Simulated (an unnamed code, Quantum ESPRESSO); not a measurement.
# Lattice dynamics of AgI (Fm-3m) in two programs, part 4 of 4

How does AgI (Fm-3m) vibrate, and is this structure a minimum?

Quantum ESPRESSO 7.5; DFT LDA, scalar-relativistic, plane waves, PseudoDojo norm-conserving pseudopotentials.

So far. Step 9 (Modes with the sum rule): The rule moves no optical mode by more than 0.1 cm⁻¹. Step 12 (Modes along a direction of q (1 0 0)): The field moves one mode, from 75 to 104 cm⁻¹; the others stay.

**14. The same in the unnamed code**

The same cell goes through another code at the same cutoff. The files are of one family, but the unnamed code's library holds files of its own making for some heavy elements, so those for I may differ. Its k mesh is centred on Γ.

This step: DFT LDA, scalar-relativistic, plane waves, norm-conserving pseudopotentials of its library (PseudoDojo's, some remade) (unnamed code).

input.yaml

```yaml
crystal:
  lattice:
    - [-2.952623489, 0.0, 2.952623489]
    - [0.0, 2.952623489, 2.952623489]
    - [-2.952623489, 2.952623489, 0.0]
  atoms:
    - { symbol: Ag, position: [0.0, 0.0, 0.0] }
    - { symbol: I, position: [0.5, 0.5, 0.5] }
kpoints:
  mp_grid: { grid: [8, 8, 8] }
hamiltonian:
  xc: lda
  pseudopotentials: { kind: nc, accuracy: standard }
scf:
  occupations: { method: fixed }
output:
  eigenvalues: true
basis:
  ecutwfc: 1170.09
phonons:
  method: dfpt
  dielectric: true
  rigid_motions: translations
  qmesh: [2, 2, 2]
  temperatures: { t_max: 1000, t_step: 50 }
  qpath:
    path:
      - [[0.0, 0.0, 0.0], [0.0, 0.5, 0.5], [0.0, 0.625, 0.375]]
      - [[-0.375, 0.375, 0.0], [0.0, 0.0, 0.0], [0.0, 0.5, 0.0], [-0.25, 0.5, 0.25], [0.0, 0.5, 0.5]]
    npoints: 12
```

On the command line:

```console
> dft run input.yaml --threads 4 --pin off --max-ram 8192MiB --backend cpu --events-out ev --progress --plain --runs-dir out
```

What it wrote:

```text
Engine: dft, aarch64-unknown-linux-gnu
Pseudopotentials: kind: nc
Pseudopotential: Ag, nc, valence charge 19, recommended cutoff 1170.089609 eV (normal), Ag.nc.paw (PseudoDojo's, or run here from an input of PseudoDojo's; its table is named by hamiltonian.pseudopotentials.accuracy)
Pseudopotential: I, nc, valence charge 7, recommended cutoff 952.398519 eV (normal), I.nc.paw (PseudoDojo's, or run here from an input of PseudoDojo's; its table is named by hamiltonian.pseudopotentials.accuracy)
Functional definition: SPW92
  exchange = slater_x
  correlation = pw_c
Crystal: 2 atoms, lattice volume = 51.482 Å³
Basis set: ecut = 1170.09 eV, 4645 PW (Γ), exchange–correlation on 96×96×96 points (8 copies of the dense FFT grid, shifted against one another)
Bands: 17, of which v1, the nominal top of the filled ones, is band 13 counted from 1 (12 counted from 0)
Symmetry: 48 space group operations
k-points: 59 of 512 (irreducible under 8 space group operations, time reversal used)
Non-local potential: Ag, projectors of the file, l = 0: 2, l = 1: 2, l = 2: 2
Non-local potential: I, projectors of the file, l = 0: 2, l = 1: 2, l = 2: 2, l = 3: 2
Initial density: superposition of atomic densities (chi_scale 0.1, normalization cell, long waves kept (reshape's long-wave potential 0.00 eV rms))
Initial wavefunctions: pseudopotential atomic-orbital guess
Functional: x = slater, c = lda
SCF iter   1: F=—  HF=-4571.923514 eV  |F-HF|=—  |Δ(HF+E_count)|=         —  Δρ=2.49e-2  dr2=3.64e-1  ethr=3.10e-3  ⟨swp⟩=5.0  Hψ=4252  notcnv=0  defer=106
preconditioner: auto → none  [insulator: Δε(μ)=0.047 eV  Ē_g=10.251 eV  n_scr=14 (ndim 8)  ℏωp=22.0 eV  f_vac=0.000  ε∞_Penn≈5.6]
SCF iter   2: F=—  HF=-4571.836748 eV  |F-HF|=—  |Δ(HF+E_count)|=   8.68e-2  Δρ=1.37e-2  dr2=9.31e-2  ethr=1.40e-3  ⟨swp⟩=3.4  Hψ=2298  notcnv=0  defer=108
SCF iter   3: F=—  HF=-4571.810521 eV  |F-HF|=—  |Δ(HF+E_count)|=   2.62e-2  Δρ=3.02e-3  dr2=2.63e-3  ethr=3.58e-4  ⟨swp⟩=3.2  Hψ=1929  notcnv=0  defer=112
SCF iter   4: F=—  HF=-4571.810122 eV  |F-HF|=—  |Δ(HF+E_count)|=   3.99e-4  Δρ=9.05e-4  dr2=2.19e-4  ethr=1.01e-5  ⟨swp⟩=2.1  Hψ=2134  notcnv=0  defer=114
SCF iter   5: F=—  HF=-4571.810111 eV  |F-HF|=—  |Δ(HF+E_count)|=   1.05e-5  Δρ=4.44e-5  dr2=4.85e-7  ethr=8.44e-7  ⟨swp⟩=1.3  Hψ=1069  notcnv=0  defer=108
SCF iter   6: F=—  HF=-4571.809988 eV  |F-HF|=—  |Δ(HF+E_count)|=   1.23e-4  Δρ=2.59e-5  dr2=1.80e-7  ethr=1.87e-9  ⟨swp⟩=3.3  Hψ=2315  notcnv=0  defer=38
SCF iter   7: F=—  HF=-4571.809988 eV  |F-HF|=—  |Δ(HF+E_count)|=   3.14e-8  Δρ=1.03e-5  dr2=3.77e-8  ethr=6.91e-10  ⟨swp⟩=2.2  Hψ=1723  notcnv=0  defer=38
SCF iter   8: F=—  HF=-4571.809988 eV  |F-HF|=—  |Δ(HF+E_count)|=   9.49e-9  Δρ=4.17e-6  dr2=6.19e-9  ethr=1.45e-10  ⟨swp⟩=2.5  Hψ=1575  notcnv=0  defer=38
SCF iter   9: F=—  HF=-4571.809988 eV  |F-HF|=—  |Δ(HF+E_count)|=   1.73e-9  Δρ=1.18e-6  dr2=4.59e-10  ethr=2.38e-11  ⟨swp⟩=2.4  Hψ=1582  notcnv=0  defer=38
SCF iter  10: F=-4571.809988 eV  HF=-4571.809988 eV  |F-HF|=1.82e-12  |Δ(HF+E_count)|=  1.39e-10  Δρ=6.70e-8  dr2=5.62e-13  ethr=1.00e-12  ⟨swp⟩=10.9  Hψ=7408  notcnv=0
SCF 1 converged in 10 iterations: F = -4571.809988 eV  dr2 = 5.62e-13
NSCF: frozen V_eff on 59 k-points
NSCF: frozen V_eff on 59 k-points
[...]
DFPT response loops at Γ: preconditioner auto → none (the input reference at scf.mixing.eps_inf says where Resta's filter doesn't serve); β = 0.50; Broyden in place of MSR1
── the response to a field inside a basis, on 8×8×8 k-points: an SCF that follows is theirs, and a resumed run solves both again ──
Bands: 14, of which v1, the nominal top of the filled ones, is band 13 counted from 1 (12 counted from 0)
k-points: 60 of 512 (irreducible under 12 space group operations)
Initial density: handed on by an earlier stage of this run
Initial wavefunctions: pseudopotential atomic-orbital guess (no wavefunctions were taken with the density)
Eigensolver: Dense (60 Hₖ)
SCF iter   1: F=—  HF=-4571.805445 eV  |F-HF|=—  |Δ(HF+E_count)|=         —  Δρ=1.07e-4  dr2=1.40e-6  ethr=1.00e-1
preconditioner: auto → none  [insulator: Δε(μ)=0.397 eV  Ē_g=7.252 eV  n_scr=14 (ndim 8)  ℏωp=22.0 eV  f_vac=0.003  ε∞_Penn≈10.2]
SCF iter   2: F=—  HF=-4571.805446 eV  |F-HF|=—  |Δ(HF+E_count)|=   7.50e-7  Δρ=5.17e-5  dr2=1.73e-7  ethr=5.40e-9
SCF iter   3: F=-4571.805446 eV  HF=-4571.805446 eV  |F-HF|=2.37e-8  |Δ(HF+E_count)|=   3.25e-7  Δρ=1.33e-5  dr2=1.24e-8  ethr=6.67e-10
SCF 1 converged in 3 iterations: F = -4571.805446 eV  dr2 = 1.24e-8
DFPT response loops at Γ: mixed as the last ones told, above
WARN: field response: ε∞ stands inside a basis, on 8×8×8 points; the force constants stand on the 8×8×8 k-mesh, whose period is 13.57 times the interband length at k = (0.0000, 0.0000, 0.0000), direct gap 2.524 eV, under 14: take them and everything formed from them as unconverged, and compare with a denser kpoints.mp_grid
NSCF: frozen V_eff on 29 k-points
NSCF: frozen V_eff on 300 k-points
DFPT response loops at q = (0, 0, -0.5) (fractional): preconditioner auto → Resta (q_TF=auto, 2.435 Å⁻¹)  ε∞=19.3 (no band partly filled); β = 1.00, the filter's whole step (`scf.mixing.beta` (0.50) is not read by the response loops at its default; to damp them type it under 1.00, their step now; it binds the ground state too); Broyden in place of MSR1
NSCF: frozen V_eff on 190 k-points
DFPT response loops at q = (0, -0.5, -0.5) (fractional): mixed as the last ones told, above
SCF converged after 10 iterations
Free energy (F): -4571.809988 eV
Harris-Foulkes:  -4571.809988 eV  (|F-HF|=1.82e-12)
Internal energy: -4571.809988 eV  (E = F + TS)
E sigma→0 (E₀):  -4571.809988 eV
Fermi energy:    9.327810 eV
--- Per-component energies (eV) ---
  E_band       = -346.388532
  E_kinetic    = 1532.338516
  E_local      = -4173.370806  (includes V_loc(G=0)·N_el)
  E_nonlocal   = -9.412783
  E_hartree    = 1459.660203
  E_xc         = -735.719219
  E_vxc        = -615.263827  (∫ρ·V_xc dr)
  E_ewald      = -2645.305899
  E_smearing   = -0.000000  (= −TS)
  E_closure    = -0.000000  (closes the sum)
  Σ components = -4571.809988   (vs F -4571.809988, Δ=0.00e0)
--- Band table (eV; the first three rows and the last of 59) ---
  k-point 0: bands = [... 9 lower, 5.5953, 7.6794, 7.6794, 7.6794, 10.2031, 17.4496, 17.4496, 17.4496]
  k-point 1: bands = [... 9 lower, 5.6304, 6.8893, 7.9741, 7.9741, 11.1776, 16.1754, 17.0401, 17.0401]
  k-point 2: bands = [... 9 lower, 5.7286, 6.2968, 8.5667, 8.5667, 12.3430, 15.3017, 15.7464, 15.7464]
  k-point 58: bands = [... 9 lower, 5.9848, 6.2588, 6.3541, 6.3541, 9.4881, 14.6078, 18.9778, 19.4592]
--- Phonons (Γ-DFPT): 2 representative perturbations + reference, on 59 of 512 k-points (Σ response iterations 6) ---
  k mesh reduced under 8 symmetry operations, with k and −k counted as one. Each operation leaves every solved perturbation unchanged. A smaller set is not considered because the run solves the response to a homogeneous field
  ASR residual: 1.320e-4 → 0.000e0 eV/Å²; symmetrization residual: 1.910e-5 eV/Å²
  ASR residual per site (eV/Å²): 1.32e-4 5.25e-6
  Γ frequencies (cm⁻¹): 0.00 0.00 0.00 72.62 72.62 72.62
  ε∞ (high-frequency dielectric tensor):
        8.732511     0.000000    -0.000000
        0.000000     8.732511     0.000000
       -0.000000     0.000000     8.732511
  ε⁰ (static dielectric tensor: ions relaxed, cell fixed):
       17.286821     0.000000     0.000000
        0.000000    17.286821     0.000000
        0.000000     0.000000    17.286821
  ε⁰ − ε∞ (ionic part):
        8.554310     0.000000     0.000000
        0.000000     8.554310     0.000000
        0.000000     0.000000     8.554310
  softest optical mode at Γ: 72.62 cm⁻¹; the repairs (sum rule, projections) moved no ω² at Γ by more than (0.79 cm⁻¹)²
  Born effective charges Z* (e; rows j = field, columns β = displacement):
    site 0:
         1.65896    0.00000    0.00000
         0.00000    1.65896   -0.00000
         0.00000   -0.00000    1.65896
    site 1:
        -1.65896   -0.00000   -0.00000
        -0.00000   -1.65896    0.00000
        -0.00000    0.00000   -1.65896
  Z* charge neutrality: 9.062e-4 e pre-enforcement
  solved inside a basis spanned on kpoints, on 8×8×8 k-points, its susceptibility summed on 12×12×12: ε∞ is read to err by 2.4e-2, Z* by 2.1e-2 e (field_mesh: kpoints solves on kpoints); Z* is corrected for what the basis lacks
  optical modes at Γ without the LO–TO term, one row a degenerate level:
      ω (cm⁻¹)  modes    IR ((D/Å)²/amu)
         72.62      3             3.2669
  optical modes at Γ + LO–TO along q̂ = [1.0000, 0.0000, 0.0000]:
      ω (cm⁻¹)  modes    IR ((D/Å)²/amu)
         72.62      2             2.1779
        102.18      1             1.0890
  optical modes at Γ + LO–TO along q̂ = [0.0000, 1.0000, 0.0000]:
      ω (cm⁻¹)  modes    IR ((D/Å)²/amu)
         72.62      2             2.1779
        102.18      1             1.0890
  optical modes at Γ + LO–TO along q̂ = [0.0000, 0.0000, 1.0000]:
      ω (cm⁻¹)  modes    IR ((D/Å)²/amu)
         72.62      2             2.1779
        102.18      1             1.0890
--- Phonons (arbitrary-q DFPT): 3 irreducible q on the 2×2×2 mesh ---
  q = [0.0000, 0.0000, 0.0000] (star 1, of the zone-centre solve; hermiticity 3.38e-5, symmetrization 1.70e-14): -0.00 0.00 0.00 72.62 72.62 72.62
  q = [0.0000, 0.0000, -0.5000] (star 4, 2 solved perturbations on 150 of 512 k-point pairs; hermiticity 8.23e-9, symmetrization 4.11e-9): -44.00 -44.00 66.75 66.75 93.41 115.52
  q = [0.0000, -0.5000, -0.5000] (star 3, 4 solved perturbations in 308 linear systems a pass and spin channel, the states on 95 of 512 k-point pairs; hermiticity 5.12e-6, symmetrization 2.33e-9): 32.35 32.35 48.54 94.90 94.90 117.05
  sum rule: each row above includes the acoustic sum rule's correction from the zone centre's row sums; it moved no ω² by more than (0.58 cm⁻¹)²
  mesh force constants: q→R imaginary residual 4.79e-17; ASR residual 1.320e-4 → 0.000e0 eV/Å²; symmetrization residual 1.998e-15 eV/Å²
  interpolated dispersion: 75 rows × 6 modes
  density of states and harmonic sums: on the 18×18×18 q-mesh, interpolated from the force constants of a 2×2×2 supercell (with the dipole–dipole term)
  largest difference from the sums on the solved wave vectors: F 1.96e-1 eV, S 2.54e-4 and C_V 5.79e-5 eV/K
  zero-point energy: 0.022922 eV/cell   skipped modes (ω ≤ 0): 152, of them read as no rigid motion or as one in doubt: 149 (7.106e-1 modes/cell left out, lowest -44.00 cm⁻¹)   left out of the sums: 1.19e-1 of the cell's modes: C_V's classical limit lies that fraction below 3 k_B per atom; for a crystal, a wire or a layer, F and S can be off by more, and a phonons.interpolated_qmesh denser along its periods is the remedy for the sampling
```

The job ended after 92 s (4 threads of Arm Neoverse V2, shared host; peak memory 1.4 GiB; 6 min of CPU time).

This step gave:

- gap on the k-mesh: 0.1603 eV
- sum-rule residual before enforcement: 1.32e-4 eV/Å²
- miss of the charge sum rule: 9.06e-4 e
- estimated error of the dielectric tensor: 0.02412
- estimated error of the Born charges: 0.02065 e
- lowest frequency on the path: -44.00 cm⁻¹
- share of modes beyond 3i cm⁻¹ on the dense interpolated mesh: 0.11
- highest optical zone-centre mode (no LO-TO term): 72.62 cm⁻¹
- lowest optical zone-centre mode: 72.62 cm⁻¹
- mean high-frequency dielectric constant: 8.732
- largest Born charge in size (third of the trace): 1.659 e
- mean static dielectric constant: 17.29
- highest mode moved by the LO-TO term: 102.2 cm⁻¹
- lowest mode on the q mesh (acoustic ones at the zone centre apart): -44 cm⁻¹

Transverse modes. Lines of the infrared spectrum (strongest = 100):

```tsv
position (cm⁻¹)	label	IR intensity ((D/Å)²/amu), degenerate modes summed, relative
73	T1u	100
```

The log warns that the force constants on this k mesh are to be taken as unconverged.

**15. The two compared: QE PseudoDojo and the unnamed code, library NC**

Worked out from the results:

```
root-mean-square difference             : 1.76 cm⁻¹
largest difference                      : 2.61 cm⁻¹
root-mean-square difference on the path : 1.7 cm⁻¹
largest difference on the path          : 5.2 cm⁻¹
```

The 12 of 15 modes that differ most. Frequencies side by side:

```tsv
q (reciprocal lattice)	mode	QE PseudoDojo (cm⁻¹)	unnamed code, library NC (cm⁻¹)
0 0 0	4	75.23	72.62
0 0 0	5	75.23	72.62
0 0 0	6	75.23	72.62
0 0 -0.5	1	-42.35	-44
0 0 -0.5	2	-42.35	-44
0 0 -0.5	3	68.32	66.75
0 0 -0.5	4	68.32	66.75
0 0 -0.5	5	94.68	93.41
0 0 -0.5	6	116.4	115.5
0 -0.5 -0.5	4	97.08	94.9
0 -0.5 -0.5	5	97.08	94.9
0 -0.5 -0.5	6	118.9	117
```

The two runs side by side. Further quantities:

```tsv
quantity	QE PseudoDojo	unnamed code, library NC
mean ε∞	8.911	8.732
largest Born charge in size (e; the first before, the second after the charge sum rule)	1.703	1.659
```

At the solved wavevectors the largest difference (acoustic modes at Γ apart) is 2 % of the highest mode (on the interpolated path 4 %), but 3 % of the mode at 75 cm⁻¹ on which it sits; the largest Born charge differs by 2.7 %.

**16. Outcome**

| Quantity | Value |
| --- | --- |
| space group after relaxation | Fm-3m |
| volume per atom | 25.7 Å³ |
| gap on the k-mesh | 0.158 eV |
| highest optical zone-centre mode (no LO-TO term) | 75.2 cm⁻¹ |
| highest mode moved by the LO-TO term (probably not converged in the k mesh) | 104.4 cm⁻¹ |
| mean high-frequency dielectric constant (probably not converged in the k mesh) | 8.91 |
| largest Born charge in size (third of the trace) (probably not converged in the k mesh) | 1.70 e |
| mean static dielectric constant (probably not converged in the k mesh) | 17.2 |
| q mesh | 2×2×2 |
| lowest mode on the q mesh (acoustic ones at the zone centre apart) | -42.4 cm⁻¹ |
| imaginary modes on the q mesh | yes |
| largest difference from the unnamed code, library NC | 2.61 cm⁻¹ |

In words: AgI (Fm-3m) is unstable: a mode solved on the 2×2×2 mesh is imaginary, 42i cm⁻¹; its spectrum reaches 119 cm⁻¹. At the LDA level the optical modes of AgI (Fm-3m) at the zone centre (no LO-TO term) lie at 75 cm⁻¹. Along the directions run, the highest mode that the macroscopic field moves lies at 104 cm⁻¹. Lattice motion raises the mean dielectric constant from 8.911 to 17.15. ε∞, the Born charges and what follows from them are probably not converged in the k mesh. The Lyddane-Sachs-Teller relation holds: (ωLO/ωTO)² is 1.92 and ε₀/ε∞ is 1.93. The most unstable solved mode lies at q = (0, 0, -0.5), on the zone boundary, so the distortion that it points to doubles the cell. QE PseudoDojo and the unnamed code, library NC differ by 1.8 cm⁻¹ in the root mean square and by 2.6 cm⁻¹ at most, 2.2 % of the highest mode compared (acoustic modes at Γ left out; ph.x's values are those before the sum rule). Their interpolated bands part by up to 5 cm⁻¹. These are harmonic frequencies at zero temperature: anharmonic shifts and linewidths and thermal expansion are left out. Spin-orbit coupling is left out, which can matter for the heavy elements here. The unnamed code's log warns that force constants on this k mesh are to be taken as unconverged, an error that the frequencies of both programs share. The q mesh stands for a supercell only 8.4 Å across, so branches between the solved wavevectors are rough. The structure comes from a database and need not be the phase that is stable at ambient conditions.

[Host names and launcher messages were left out of these logs when they were recorded.]

[Logs are printed without paths, hosts, clocks, repeated set-up lines and the standing remarks that a program may print on its own settings, such as how far it seeks lower states.]

[Hosts, paths, dates, database ids (printed as entryN), source tags and the programs' standing remarks are cut or masked in the printed files.]
